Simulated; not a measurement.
# Magnetic state of K2MnF4 from several starts

A self-consistent run ends on one state, which hangs on the start. Several orders of K2MnF4 are therefore started and their energies compared.

Calculated with an electronic-structure code; LDA with U = 4 eV on Mn d; plane-wave spin-polarised DFT, collinear, default PAW files, self-consistent single point.

Report form: the programs' logs are mostly left out.

In doubt: couplings from runs with rigid moments are approximate, which bears on exchange couplings and what follows from them.

### 1. The starting structure

It takes space group I4/mmm (No. 139, tetragonal). The conventional cell has a = 4.155 Å, b = 4.155 Å, c = 13.205 Å, α = 90.00°, β = 90.00°, γ = 90.00°. K has 9 F at 2.57 to 2.94 Å nearest. Nearest to Mn lie 6 F at 2.08 to 2.11 Å. Nearest to F lie 1 Mn at 2.11 Å and 5 K at 2.57 to 2.94 Å. Nearest to F lie 2 Mn at 2.08 Å and 4 K at 2.83 Å. Farther neighbours and most contacts between anions are not listed.

### 2. Order 1, typed as ferro +

The first start has every moment pointing the same way.

input.yaml reads:

```yaml
crystal:
  lattice:
    - [-2.0772624907, 2.0772624907, 6.6026141414]
    - [2.0772624907, -2.0772624907, 6.6026141414]
    - [2.0772624907, 2.0772624907, -6.6026141414]
  atoms:
    - { symbol: K, position: [0.35459956, 0.35459956, 0.0] }
    - { symbol: K, position: [0.64540044, 0.64540044, 0.0] }
    - { symbol: Mn, position: [0.0, 0.0, 0.0], spin: 4.5 }
    - { symbol: F, position: [0.15976346, 0.15976346, 0.0] }
    - { symbol: F, position: [0.84023654, 0.84023654, 0.0] }
    - { symbol: F, position: [0.5, 0.0, 0.5] }
    - { symbol: F, position: [0.0, 0.5, 0.5] }
magnetization:
  spin_polarized: true
kpoints:
  mp_grid: { grid: [8, 8, 8] }
hamiltonian:
  xc: lda
  hubbard:
    sites: [{ species: Mn, l: d, u_eff: 4.0 }]
    projectors: ortho-atomic
scf:
  occupations: { method: fermi_dirac, width: 0.1 }
checkpoint:
  write: ground.run
  compress: false
  write_wavefunctions: false
  write_every: 100000
output:
  write_density: true
  write_potential: true
  elf: true
  volumetric_format: npy
```

The run is started by

```
$ dft run input.yaml --threads 4 --pin off --max-ram 8192MiB --backend cpu --events-out ev --progress --plain --runs-dir out
```

Run time: 19 s. Hardware: 4 threads of Arm Neoverse V1, shared host; peak memory 0.72 GiB; 66 s of CPU time.

Site moment by atom:

```tsv
atom	site moment (μB)
K1	0.00
K2	0.00
Mn3	4.17
F4	0.03
F5	0.03
F6	0.06
F7	0.06
```

The run ends ferromagnetic, with moments up to 4.17 μB.

Spin density in the ac plane of the conventional cell at fractional y = 0.000, with atoms of K and Mn and F within 0.2 Å of it.

Ten even steps from '0' (0.0 e/Å³) to '9' (6.7 e/Å³), each cell a mean:
```
63000000000015
00000000000000
00000000000000
00000000000000
00000000000000
00000000000000
00000000000000
00000000000000
00000000000000
00000000000000
00000000000000
00000000000000
00000000000000
00000000000000
00000000000000
00000000000000
00000000000000
00000000000000
00000000000000
00000000000000
00000000000000
00000000000000
10000000000001
94100000000027
```
Columns run along a (4.2 Å), rows up along c (13.2 Å), edges of the conventional cell, whose origin can differ from the input's. Atoms in or near the plane, at fractional coordinates: K at (0.00, 0.35), K at (0.00, 0.65), Mn at (0.00, 0.00), F at (0.00, 0.16), F at (0.00, 0.84), F at (0.50, 0.50), F at (0.50, 0.00).

Valence density in the ac plane of the conventional cell at fractional y = 0.000, with atoms of K and Mn and F within 0.2 Å of it. It is the smooth field of the valence electrons, not physical close to the nuclei.

Ten steps, logarithmic in the rise over the least value, from '0' (0 e/Å³) to '9' (20 e/Å³), each cell a mean:
```
97422577632368
32111122210123
54210000000134
87420000001358
75310000000246
21100000000011
22100000000012
65420000001345
66520000001356
54310000001245
11001234321011
00012588741000
00012577631000
22100122210112
65420000001345
66520000001356
54310000000235
11000000000011
32100000000123
86410000001257
86410000001257
33100000000123
54211234321135
98523578742379
```
Columns run along a (4.2 Å), rows up along c (13.2 Å), edges of the conventional cell, whose origin can differ from the input's. Atoms in or near the plane, at fractional coordinates: K at (0.00, 0.35), K at (0.00, 0.65), Mn at (0.00, 0.00), F at (0.00, 0.16), F at (0.00, 0.84), F at (0.50, 0.50), F at (0.50, 0.00).

ELF in the ac plane of the conventional cell at fractional y = 0.000, with atoms of K and Mn and F within 0.2 Å of it. It is the smooth field of the valence electrons, not physical close to the nuclei.

Ten even steps from '0' (0.00) to '9' (0.86), each cell a mean:
```
86314888872257
32101466521122
77520001001467
68862000014798
88852000014788
43210000001234
54310000000245
99962000004899
79983000015998
99740022102589
43113678751124
00037987885100
00026888884100
76311466531146
99951001003799
79983000015998
99851000003689
32100000000123
65421000002356
79863000014798
78852000003788
55310122101245
43112678741123
97414887872268
```
Columns run along a (4.2 Å), rows up along c (13.2 Å), edges of the conventional cell, whose origin can differ from the input's. Atoms in or near the plane, at fractional coordinates: K at (0.00, 0.35), K at (0.00, 0.65), Mn at (0.00, 0.00), F at (0.00, 0.16), F at (0.00, 0.84), F at (0.50, 0.50), F at (0.50, 0.00).

### 3. Order 2, typed as antiferro q=(0,0,1/2) +−

Wavevectors q are in fractions of the reciprocal vectors of the first cell as typed.

Now an order with opposed moments, at the same cutoff and smearing.

The shells start from the occupation matrices of the lowest run so far, in the hope that the orders share one orbital state.

This order needs a doubled cell of 14 atoms.

input.yaml reads:

```yaml
crystal:
  lattice:
    - [-2.0772624907, 2.0772624907, 6.6026141414]
    - [2.0772624907, -2.0772624907, 6.6026141414]
    - [4.1545249814, 4.1545249814, -13.2052282828]
  atoms:
    - { symbol: K, position: [0.35459956, 0.35459956, 0.0] }
    - { symbol: K, position: [0.35459956, 0.35459956, 0.5] }
    - { symbol: K, position: [0.64540044, 0.64540044, 0.0] }
    - { symbol: K, position: [0.64540044, 0.64540044, 0.5] }
    - { symbol: Mn, position: [0.0, 0.0, 0.0], spin: 4.5 }
    - { symbol: Mn, position: [0.0, 0.0, 0.5], spin: -4.5 }
    - { symbol: F, position: [0.15976346, 0.15976346, 0.0] }
    - { symbol: F, position: [0.15976346, 0.15976346, 0.5] }
    - { symbol: F, position: [0.84023654, 0.84023654, 0.0] }
    - { symbol: F, position: [0.84023654, 0.84023654, 0.5] }
    - { symbol: F, position: [0.5, 0.0, 0.25] }
    - { symbol: F, position: [0.5, 0.0, 0.75] }
    - { symbol: F, position: [0.0, 0.5, 0.25] }
    - { symbol: F, position: [0.0, 0.5, 0.75] }
magnetization:
  spin_polarized: true
kpoints:
  mp_grid: { grid: [8, 8, 4] }
hamiltonian:
  xc: lda
  hubbard:
    occupation_matrices:
      a2_more:
        matrix:
          - [0.9961, 0.0, 0.0, 0.0, 0.0]
          - [0.0, 0.998, 0.0, 0.0, 0.0]
          - [0.0, 0.0, 0.998, 0.0, 0.0]
          - [0.0, 0.0, 0.0, 0.9952, 0.0]
          - [0.0, 0.0, 0.0, 0.0, 0.998]
      a2_less:
        matrix:
          - [0.0894, 0.0, 0.0, 0.0, 0.0]
          - [0.0, 0.0315, 0.0, 0.0, 0.0]
          - [0.0, 0.0, 0.0315, 0.0, 0.0]
          - [0.0, 0.0, 0.0, 0.0836, 0.0]
          - [0.0, 0.0, 0.0, 0.0, 0.0303]
    sites:
      - { site: 4, l: d, u_eff: 4.0, starting_ns: [{ spin: up, occupation_matrix: a2_more }, { spin: down, occupation_matrix: a2_less }] }
      - { site: 5, l: d, u_eff: 4.0, starting_ns: [{ spin: up, occupation_matrix: a2_less }, { spin: down, occupation_matrix: a2_more }] }
    projectors: ortho-atomic
scf:
  occupations: { method: fermi_dirac, width: 0.1 }
  lower_state_search: "off"
checkpoint:
  write: ground.run
  compress: false
  write_wavefunctions: false
  write_every: 100000
```

Wall time 25 s (4 threads); peak memory 1.7 GiB.

Site moment by atom:

```tsv
atom	site moment (μB)
K1	0.00
K2	0.00
K3	0.00
K4	0.00
Mn5	4.15
Mn6	-4.15
F7	0.03
F8	-0.03
F9	0.03
F10	-0.03
F11	0.00
F12	0.00
F13	0.00
F14	0.00
```

The run ends antiferromagnetic, with moments up to 4.15 μB, 3.82 meV an atom below the first run in free energy.

### 4. Order 3, typed as antiferro q=(0,1/2,0) +−

The density is converged from the given moments; the state reached depends on that start.

The shells start from the occupation matrices of the lowest run so far, in the hope that the orders share one orbital state.

The cell is doubled to 14 atoms to hold this order.

This run holds the same structure in another cell (b 7.227 → 14.453 Å, c 14.453 → 7.227 Å).

input.yaml reads:

```yaml
crystal:
  lattice:
    - [-2.0772624907, 2.0772624907, 6.6026141414]
    - [4.1545249814, -4.1545249814, 13.2052282828]
    - [2.0772624907, 2.0772624907, -6.6026141414]
  atoms:
    - { symbol: K, position: [0.35459956, 0.17729978, 0.0] }
    - { symbol: K, position: [0.35459956, 0.67729978, 0.0] }
    - { symbol: K, position: [0.64540044, 0.32270022, 0.0] }
    - { symbol: K, position: [0.64540044, 0.82270022, 0.0] }
    - { symbol: Mn, position: [0.0, 0.0, 0.0], spin: 4.5 }
    - { symbol: Mn, position: [0.0, 0.5, 0.0], spin: -4.5 }
    - { symbol: F, position: [0.15976346, 0.07988173, 0.0] }
    - { symbol: F, position: [0.15976346, 0.57988173, 0.0] }
    - { symbol: F, position: [0.84023654, 0.42011827, 0.0] }
    - { symbol: F, position: [0.84023654, 0.92011827, 0.0] }
    - { symbol: F, position: [0.5, 0.0, 0.5] }
    - { symbol: F, position: [0.5, 0.5, 0.5] }
    - { symbol: F, position: [0.0, 0.25, 0.5] }
    - { symbol: F, position: [0.0, 0.75, 0.5] }
magnetization:
  spin_polarized: true
kpoints:
  mp_grid: { grid: [8, 4, 8] }
hamiltonian:
  xc: lda
  hubbard:
    occupation_matrices:
      a2_more:
        matrix:
          - [0.9956, 0.0, 0.0, 0.0, 0.0]
          - [0.0, 0.998, 0.0, 0.0, 0.0]
          - [0.0, 0.0, 0.998, 0.0, 0.0]
          - [0.0, 0.0, 0.0, 0.9937, 0.0]
          - [0.0, 0.0, 0.0, 0.0, 0.998]
      a2_less:
        matrix:
          - [0.0919, 0.0, 0.0, 0.0, 0.0]
          - [0.0, 0.0319, 0.0, 0.0, 0.0]
          - [0.0, 0.0, 0.0319, 0.0, 0.0]
          - [0.0, 0.0, 0.0, 0.0914, 0.0]
          - [0.0, 0.0, 0.0, 0.0, 0.0313]
    sites:
      - { site: 4, l: d, u_eff: 4.0, starting_ns: [{ spin: up, occupation_matrix: a2_more }, { spin: down, occupation_matrix: a2_less }] }
      - { site: 5, l: d, u_eff: 4.0, starting_ns: [{ spin: up, occupation_matrix: a2_less }, { spin: down, occupation_matrix: a2_more }] }
    projectors: ortho-atomic
scf:
  occupations: { method: fermi_dirac, width: 0.1 }
  lower_state_search: "off"
checkpoint:
  write: ground.run
  compress: false
  write_wavefunctions: false
  write_every: 100000
```

The job ended after 43 s (4 threads; peak memory 2.1 GiB).

Site moment by atom:

```tsv
atom	site moment (μB)
K1	0.00
K2	0.00
K3	0.00
K4	0.00
Mn5	4.16
Mn6	-4.16
F7	0.03
F8	-0.03
F9	-0.03
F10	0.03
F11	0.06
F12	-0.06
F13	0.00
F14	0.00
```

The run ends antiferromagnetic, with moments up to 4.16 μB, 1.99 meV an atom below the first run in free energy.

### 5. Start 4: ferro +

An open shell under U can end in several orbital states, so this order is run again from the occupation matrices of the lowest run so far.

input.yaml reads:

```yaml
crystal:
  lattice:
    - [-2.0772624907, 2.0772624907, 6.6026141414]
    - [2.0772624907, -2.0772624907, 6.6026141414]
    - [2.0772624907, 2.0772624907, -6.6026141414]
  atoms:
    - { symbol: K, position: [0.35459956, 0.35459956, 0.0] }
    - { symbol: K, position: [0.64540044, 0.64540044, 0.0] }
    - { symbol: Mn, position: [0.0, 0.0, 0.0], spin: 4.5 }
    - { symbol: F, position: [0.15976346, 0.15976346, 0.0] }
    - { symbol: F, position: [0.84023654, 0.84023654, 0.0] }
    - { symbol: F, position: [0.5, 0.0, 0.5] }
    - { symbol: F, position: [0.0, 0.5, 0.5] }
magnetization:
  spin_polarized: true
kpoints:
  mp_grid: { grid: [8, 8, 8] }
hamiltonian:
  xc: lda
  hubbard:
    occupation_matrices:
      a2_more:
        matrix:
          - [0.9956, 0.0, 0.0, 0.0, 0.0]
          - [0.0, 0.998, 0.0, 0.0, 0.0]
          - [0.0, 0.0, 0.998, 0.0, 0.0]
          - [0.0, 0.0, 0.0, 0.9937, 0.0]
          - [0.0, 0.0, 0.0, 0.0, 0.998]
      a2_less:
        matrix:
          - [0.0919, 0.0, 0.0, 0.0, 0.0]
          - [0.0, 0.0319, 0.0, 0.0, 0.0]
          - [0.0, 0.0, 0.0319, 0.0, 0.0]
          - [0.0, 0.0, 0.0, 0.0914, 0.0]
          - [0.0, 0.0, 0.0, 0.0, 0.0313]
    sites:
      - { site: 2, l: d, u_eff: 4.0, starting_ns: [{ spin: up, occupation_matrix: a2_more }, { spin: down, occupation_matrix: a2_less }] }
    projectors: ortho-atomic
scf:
  occupations: { method: fermi_dirac, width: 0.1 }
  lower_state_search: "off"
checkpoint:
  write: ground.run
  compress: false
  write_wavefunctions: false
  write_every: 100000
```

The job ended after 14 s (4 threads; peak memory 0.67 GiB; 51 s of CPU time).

The run ends ferromagnetic, with moments up to 4.17 μB.

It ends on the same state as the earlier run of this order.

### 6. Ranking

Lowest of the starts tried; no proof of the ground state. Ranking, by row:

```tsv
typed order	final state	order kept	energy over the lowest (meV an atom)	energy (meV a magnetic atom)	largest moment (μB)	net moment (μB a cell)	atoms
antiferro q=(0,0,1/2) +-	antiferromagnetic	yes	0	0	4.15	0	14
antiferro q=(0,1/2,0) +-	antiferromagnetic	yes	1.835	12.84	4.158	0	14
ferro +	ferromagnetic	yes	3.822	26.76	4.167	5	7
```

### 7. Do the couplings give these energies?

Couplings from a run on the lowest state (rigid moments), the nearest shells, then any above a tenth of the largest J:

```tsv
pair	distance (Å)	mean J (meV)	range within the shell (meV)
Mn–Mn	4.15	-4.17	0
Mn–Mn	5.88	-0.0544	0
Mn–Mn	7.23	-5.5e-4	0
Mn–Mn	8.31	0.0119	0
Mn–Mn	9.29	6.0e-5	0
Mn–Mn	9.31	-1.1e-4	0
```

With E = −Σ J e·e over ordered pairs, summed pair by pair out to 11.01 Å, the orders cost (meV a magnetic atom):

```tsv
typed order	self-consistent	from the couplings
antiferro q=(0,0,1/2) +-	0.0	0.0
antiferro q=(0,1/2,0) +-	12.8	16.2
ferro +	26.8	33.4
```

### 8. Summary of results

| Quantity | Value |
| --- | --- |
| lowest state found | antiferromagnetic (typed antiferro q=(0,0,1/2) +−) |
| largest site moment in that state | 4.15 μB |
| net moment a cell in that state | 0 μB |
| next state | antiferromagnetic, 12.8 meV a magnetic atom higher |

What this shows: Of the runs that finished, the antiferromagnetic state from the start «antiferro q=(0,0,1/2) +−» lies lowest, with moments up to 4.15 μB, 13 meV a magnetic atom below the next, another antiferromagnetic state. The moments on Mn change by no more than 1 % between the orders, so they keep their size. The couplings rank the orders as the self-consistent runs do; the largest miss is 6.60 meV, on an order at 26.8 meV.

To bear in mind: Only 3 distinct collinear end states were compared; further patterns, canted and longer-period orders are not in the ranking. The cell is a computed entry of a database, at its computed volume; whether it is the phase that this substance takes at low temperature was not checked, so the results belong to this structure alone. The program's own search for lower states was off in the run that this rests on.

[Logs and program files are shortened in this print: banners, set-up blocks, solver, clock and traceback lines can be left out without a mark of their own.]

[Logs are printed without paths, hosts, clocks, repeated set-up lines and the standing remarks that a program may print on its own settings, such as how far it seeks lower states.]

[Hosts, paths, dates, database ids (printed as entryN), source tags and the programs' standing remarks are cut or masked in the printed files.]

[Where a cell is said to come from a database of computed structures, the database is the Materials Project.]
